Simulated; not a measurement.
# Charge state −1 of V_Br (site 2) in Li6MgBr8 (Fm-3m), part 2 of 2

One charge state (−1) of a vacancy in Li6MgBr8 (Fm-3m), run in a cell of 60 host atoms with 1 Br taken out.

Plane-wave PAW DFT, PBEsol; relaxation and single points of a defect supercell at fixed charge in a uniform background.

So far: The starting structure; Relaxation, PBEsol.

### 3. Single point

Level of this step: plane-wave PAW DFT, PBEsol; single point of a charged defect supercell on the structure relaxed with PBEsol.

Defect states can disperse in a cell of this size, so the energy is taken again at a 2×2×2 shifted mesh, on the relaxed structure. This run also reports how far each state near the gap is spread.

The sampling is now a 2×2×2 shifted mesh.

qm1.point/input.yaml reads:

```yaml
crystal:
  checkpoint: "../qm1.relax.run"
  host: checkpoint
total_charge: -1
basis:
  ecutwfc: 420
  xc_grid: 2
hamiltonian:
  xc: pbesol
kpoints:
  mp_grid: { grid: [2, 2, 2], shift: [0.5, 0.5, 0.5] }
scf:
  occupations: { method: fermi_dirac, width: 0.01 }
  max_iter: 80
output:
  forces: true
  eigenvalues: true
  charged_corrections:
    epsilon: 3.52
    static_epsilon: 11.03
    defect_position: [0.25, 0.25, 0.75]
  eigenstates: { localisation: true }
  populations: true
  band_densities: [{ bands: [v1, v1] }, { bands: [c1, c1] }]
  write_density: true
  write_potential: true
  volumetric_format: npy
checkpoint:
  read: "../qm1.relax.run"
  write: "../qm1.point.run"
  compress: false
  write_wavefunctions: false
  write_every: 100000
```

Launch:

```console
$ dft run input.yaml --threads 4 --pin off --max-ram 7536MiB --backend cpu --events-out ev --progress --plain --runs-dir out
```

Numbers of over 12 decimals in the logs are rounded to 6 here.

The log of the run:

```text
[...]
crystal.checkpoint: the structure is that of <dir>, a `relax` run, at its step 6: its result, under pbesol at a charge of -1 e; 59 atoms read, 0 with a starting moment; crystal.structure_sha256 for this input is
[...]
Crystal: 59 atoms, lattice volume = 1276.281 Å³
Basis set: ecut = 420 eV, 24885 PW (Γ), exchange–correlation on 150×150×150 points (8 copies of the dense FFT grid, shifted against one another)
Bands: 224, of which v1, the nominal top of the filled ones, is band 165 counted from 1 (164 counted from 0)
Symmetry: 1 space group operations
[...]
k-points: 4 of 8 (time reversal used)
[...]
iter 1 solved again at ethr=4.14e-7 eV; its pass at ethr=3.10e-3 eV (dr2=1.36e-3 eV) is discarded
[...]
SCF iter   5: F=-97433.614849 eV  HF=-97433.614849 eV  |F-HF|=6.58e-9  |Δ(HF+E_count)|=   2.36e-7  Δρ=1.71e-6  dr2=5.93e-8  ethr=3.03e-11  ⟨swp⟩=26.5  Hψ=9284  notcnv=0
SCF 1 converged in 5 iterations: F = -97433.614849 eV  dr2 = 5.93e-8
[...]
SCF converged after 5 iterations
Free energy (F): -97433.614849 eV
[...]
Internal energy: -97433.614849 eV  (E = F + TS)
E sigma→0 (E₀):  -97433.614849 eV
Fermi energy:    6.511898 eV
[...]
--- Forces (eV/Å), atoms counted from 1 ---
  atom   1  Li     0.00022205     0.00009024     0.00154169
  atom   2  Li     0.00293121    -0.00163205     0.00105769
  [... 4 atoms left out ...]
  atom   7  Li     0.00173286     0.00124271     0.00060921
  [... 1 atom left out ...]
  atom   9  Li    -0.00029589    -0.00123192    -0.00174235
  [... 3 atoms left out ...]
  atom  13  Li     0.00021172     0.00007495    -0.00167468
  [... 3 atoms left out ...]
  atom  17  Li     0.00306510     0.00159365    -0.00094242
  [... 3 atoms left out ...]
  atom  21  Li     0.00048357    -0.00128678    -0.00154236
  [... 14 atoms left out ...]
  atom  36  Br    -0.00472737    -0.00267992    -0.00035737
  [... 4 atoms left out ...]
  atom  41  Br    -0.00605194     0.00514370     0.00573545
  [... 2 atoms left out ...]
  atom  44  Br    -0.00400768    -0.00299981    -0.00181383
  [... 13 atoms left out ...]
  atom  58  Br     0.00321572    -0.00451372     0.00550051
  [... 1 atom left out ...]
  max |Σ_I F_I| component: 4.31e-5 eV/Å
--- Charged-cell corrections in eV (Makov–Payne, q = -1.000 e, ε = 3.520 of the electrons, 11.030 with the ions) ---
[...]
E_corr1          = +0.535018  (monopole, q²α_M/2εL)
  F Makov-Payne    = n/a  (the rows are of the electrons' constant alone; dft place-levels tells what screens the charge)
[...]
--- Band table (eV) ---
[...]
[... further k-points left out ...]
--- Löwdin populations: 59 sites ---
  site symbol       q [e]
     0     Li      2.4016
     1     Li      2.5002
  [... 4 atoms left out ...]
     6     Li      2.5023
  [... 1 atom left out ...]
     8     Li      2.5013
  [... 3 atoms left out ...]
    12     Li      2.5010
  [... 3 atoms left out ...]
    16     Li      2.5007
  [... 3 atoms left out ...]
    20     Li      2.5020
  [... 14 atoms left out ...]
    35     Br      7.5722
  [... 4 atoms left out ...]
    40     Br      7.5725
  [... 2 atoms left out ...]
    43     Br      7.5722
  [... 13 atoms left out ...]
    57     Br      7.5727
  [... 1 atom left out ...]
  spilling = 0.008730 (of n_electrons = 330.000000)
--- Band densities, each state counted as filled ---
  window                                       electrons  max residual (eV)  cut levels
  bands: [v1, v1]                               2.000000             1.5e-9           0
  bands: [c1, c1]                               2.000000             5.0e-4           0
```

Wall time 75 s (4 threads of Arm Neoverse V2, shared host); peak memory 4.8 GiB; 4.8 min of CPU time.

Under PBEsol at a 2×2×2 shifted mesh the largest force component on this structure is 0.01 eV/Å.

States next to the filling edge at the first k-point, on the run's own zero (eigenstates.tsv). The participation number counts the atoms that a state is spread over, of 59; bands count from 0.

| spin | band | energy (eV) | occupation | participation | largest share on | share |
| --- | --- | --- | --- | --- | --- | --- |
| both | 159 | 1.977 | 2.00 | 23.7 | Br32 | 0.11 |
| both | 160 | 1.977 | 2.00 | 23.8 | Br32 | 0.11 |
| both | 161 | 2.070 | 2.00 | 30.2 | Br31 | 0.06 |
| both | 162 | 2.215 | 2.00 | 12.2 | Br30 | 0.22 |
| both | 163 | 2.216 | 2.00 | 12.0 | Br31 | 0.19 |
| both | 164 | 5.632 | 2.00 | 9.3 | Li7 | 0.13 |
| both | 165 | 7.394 | 0.00 | 34.9 | Mg25 | 0.06 |
| both | 166 | 7.826 | 0.00 | 38.2 | Li2 | 0.05 |
| both | 167 | 8.008 | 0.00 | 53.8 | Br32 | 0.03 |
| both | 168 | 8.127 | 0.00 | 23.1 | Li13 | 0.09 |
| both | 169 | 8.130 | 0.00 | 23.2 | Li9 | 0.09 |

Under PBEsol at the first k-point of a 2×2×2 shifted mesh, the highest filled state is spread over 9 of 59 atoms, and the lowest empty one, 1.76 eV above it, is spread over 35 of 59 atoms.

Valence electrons by atom (Löwdin), nearest atoms first, with the excess over far atoms of the same element, which can also hold differences between inequivalent host sites (the log counts sites from 0):

| atom | distance from the centre (Å) | electrons | excess |
| --- | --- | --- | --- |
| Li7 | 2.26 | 2.502 | 0.100 |
| Li17 | 2.27 | 2.501 | 0.099 |
| Li2 | 2.28 | 2.500 | 0.098 |
| Li9 | 2.28 | 2.501 | 0.099 |
| Li13 | 2.28 | 2.501 | 0.099 |
| Li21 | 2.28 | 2.502 | 0.100 |
| Br36 | 3.83 | 7.572 | 0.011 |
| Br41 | 3.83 | 7.573 | 0.011 |

Smooth density of the highest filled band in the ac plane at fractional y = 0.250, through the centre, with atoms of Li and Br within 0.45 Å of it.

Ten steps, logarithmic in the rise over the least value, from '0' (0.000 Å⁻³) to '9' (0.075 Å⁻³), each cell a mean:
```
453122376221245311111111111112
431356666654224431000000000023
114678888876521211000000000012
035789999988642011000000000010
236899999998742111000000000011
666899999999757521000100100113
556899999999755421000000000112
036889999998751011000000000011
025788999987641011000000000011
213567788776412321000000000012
542244465443135431000000000014
354111376110254112211111112221
033210232101342344322101123444
211111111101111344322111123444
210000000000001333221111112333
110000000000001222211111111222
100000010000001111111222211111
100000000000001101112211211110
100000000000001111112222211111
110000000000001111111222111111
210000000000001222211111112222
210000011000001344321111122344
212111111111221354322111123454
044200244101342144321111122343
```
Columns run along a (10.8 Å), rows up along c (10.8 Å). Atoms in or near the plane, at fractional coordinates: Li at (0.01, 0.25), Li at (0.46, 0.75), Li at (0.04, 0.75), Li at (0.49, 0.25), Li at (0.25, 0.96), Li at (0.75, 0.50), Li at (0.25, 0.54), Li at (0.75, 0.99), Br at (0.25, 0.25), Br at (0.75, 0.75), Br at (0.75, 0.25), Br at (0.00, 0.00), Br at (0.50, 0.50), Br at (0.00, 0.50) and more.

Smooth density of the lowest empty band in the ac plane at fractional y = 0.250, through the centre, with atoms of Li and Br within 0.45 Å of it.

Ten steps, logarithmic in the rise over the least value, from '_' (0.12 × 1e-3 Å⁻³) to '@' (4.38 × 1e-3 Å⁻³), each cell a mean:
```
%%@@%%==++**++%%##++**==++@@%%%%@@%%----====**++--==..**@@@@
%%##****####**##**####**++**%%%%%%++__--==--::--====::::##%%
--==**##%%%%%%####%%%%####++==--::..--====--::::--==--::..::
++**##%%%%%%%%%%%%%%%%%%##**++========--....--::__::========
++**##%%%%%%########%%%%##**++++++++==..--**####++__--++++++
**##**##%%####**####%%%%######++++++==__++##++**##--::++++++
**##**##%%##########%%%%##****++++++==__==##**##**::::++++++
++**##%%%%%%######%%%%%%##**++++++++==::..++****--__--++++++
==++##%%%%%%%%%%%%%%%%%%##**++------====::..____..--====----
++++++####%%########%%##**++++**==..::====------====--..--++
@@%%**++******####******++%%@@@@@@##..--==------====..==%%@@
**@@%%====++++##**++++--**@@%%##@@@@==--====##**====::##@@%%
%%@@%%----++++++++++++..++@@@@@@@@%%====++++++++++++==**@@@@
@@%%++__==++++++++++++::::##@@@@%%**==++****++++****++++##@@
==::..--======--========::__--====++++****++==++++****++====
==--====--....::::__::==========++****++==--------++******++
==--==--..--**##**++..::====--==++**++====######**--++****++
##++--::__++##++**##==__--::****==++++..**##**####----++++++
**==----__++##******--..----++++++**++::++########--==**++==
========::..++**++--__--========++****==--++****==--++****++
--::--====--..__..::--==----::--++++****++--::::==++****++==
##++::::==++++==++++==--__==**##**==++******++++******++++**
@@@@##..--++++++++++++::==%%@@@@@@##==++**++++++****==++%%@@
##@@%%----++++++++++++..**@@%%##@@@@====++==**++==++--##@@%%
```
Columns run along a (10.8 Å), rows up along c (10.8 Å). Atoms in or near the plane, at fractional coordinates: Li at (0.01, 0.25), Li at (0.46, 0.75), Li at (0.04, 0.75), Li at (0.49, 0.25), Li at (0.25, 0.96), Li at (0.75, 0.50), Li at (0.25, 0.54), Li at (0.75, 0.99), Br at (0.25, 0.25), Br at (0.75, 0.75), Br at (0.75, 0.25), Br at (0.00, 0.00), Br at (0.50, 0.50), Br at (0.00, 0.50) and more.

Valence density in the ac plane at fractional y = 0.250, through the centre, with atoms of Li and Br within 0.45 Å of it. It is the smooth field of the valence electrons, not physical close to the nuclei.

Values in e/Å³, 13 rows by 16 columns, each cell a mean:
```
0.9 0.5 0.1 1.8 3.4 0.1 0.3 0.9 0.9 0.5 0.1 0.9 1.7 0.1 0.3 0.9
0.2 0.1 0.1 0.1 0.1 0.1 0.1 0.2 0.2 0.1 0.1 0.2 0.2 0.1 0.1 0.2
1.3 0.5 0.1 0.1 0.1 0.1 0.2 1.5 0.2 0.1 0.3 0.9 0.9 0.5 0.1 0.0
2.8 1.1 0.1 0.1 0.1 0.1 0.3 3.3 0.3 0.1 0.4 0.9 0.8 0.7 0.1 0.1
0.1 0.1 0.1 0.1 0.1 0.1 0.1 0.1 0.1 0.1 0.1 0.4 0.4 0.2 0.1 0.1
0.8 0.4 0.1 1.3 2.5 0.1 0.2 0.8 0.8 0.4 0.1 0.3 0.6 0.1 0.2 0.8
0.7 0.7 0.1 0.7 1.2 0.1 0.4 0.9 0.7 0.7 0.1 1.7 3.2 0.1 0.5 0.9
0.7 0.3 0.1 0.1 0.1 0.1 0.2 0.6 0.7 0.3 0.1 0.1 0.1 0.1 0.2 0.6
0.1 0.1 0.2 0.5 0.6 0.3 0.1 0.1 0.1 0.1 0.2 0.5 0.6 0.3 0.1 0.1
3.7 0.2 0.5 0.9 0.7 0.7 0.1 2.2 2.8 0.1 0.4 0.9 0.7 0.7 0.1 1.2
0.5 0.1 0.3 0.8 0.9 0.4 0.1 0.3 0.4 0.1 0.3 0.8 0.9 0.4 0.1 0.2
0.4 0.2 0.1 0.1 0.1 0.1 0.1 0.3 0.4 0.2 0.1 0.1 0.1 0.1 0.1 0.3
0.8 0.6 0.1 0.1 0.2 0.1 0.4 0.9 0.8 0.6 0.1 1.0 2.0 0.1 0.4 0.9
```
Columns run along a (10.8 Å), rows up along c (10.8 Å). Atoms in or near the plane, at fractional coordinates: Li at (0.01, 0.25), Li at (0.46, 0.75), Li at (0.04, 0.75), Li at (0.49, 0.25), Li at (0.25, 0.96), Li at (0.75, 0.50), Li at (0.25, 0.54), Li at (0.75, 0.99), Br at (0.25, 0.25), Br at (0.75, 0.75), Br at (0.75, 0.25), Br at (0.00, 0.00), Br at (0.50, 0.50), Br at (0.00, 0.50) and more.

### 4. Outcome

| Property | Result |
| --- | --- |
| charge | −1 |
| total moment | none, the run has no spin polarisation |
| energy gained in the first finished relaxation of this state as set up | 0.93 eV, from the randomly displaced start |
| largest displacement from the ideal sites | 0.45 Å |
| atoms nearest to the centre | Li 2.26, Li 2.27, Li 2.28, Li 2.28, Li 2.28, Li 2.28 Å |
| correction by place-levels, image charge and alignment (PBEsol) | 0.35 eV |
| highest filled state at the first k-point | spread over 9 of 59 atoms |
| lowest empty state at the first k-point | 1.76 eV above it, spread over 35 of 59 atoms |

In words: At charge −1 the cell relaxes by 0.93 eV from its start (a figure that depends in part on that start) in its first finished relaxation; after the last one (PBEsol) atoms stand up to 0.45 Å from the ideal sites; at the first k-point the highest filled state is spread over 9 of 59 atoms and the lowest empty one lies 1.76 eV above it. place-levels (PBEsol) holds charge −1 at 0 μB, and puts (0/−1) at 4.09 eV above the valence top, with a gap of 4.68 eV. The energy fell by 0.933 eV from the randomly displaced start; against the sites as typed, Li7 ends farthest off, by 0.45 Å, once the mean shift is taken out. Against a neutral run at the same places, place-levels reads the difference in charge as narrow (0.99 Å where it is widest against the cell, wide from 1.88 Å); the carrier so read can be that of either run. What this leaves open: PBEsol makes the gap too small and tends to spread out bound carriers.

[Logs are printed without paths, hosts, clocks, repeated set-up lines and the standing remarks that a program may print on its own settings, such as how far it seeks lower states.]

[Hosts, paths, dates, database ids (printed as entryN), source tags and the programs' standing remarks are cut or masked in the printed files.]

[A defect's name tells the site on which it was built; relaxed atoms can leave that site.]

[For some hosts the program warned that the k-mesh of the response run may be too coarse for force constants and the static dielectric constant; such warnings are not shown here.]
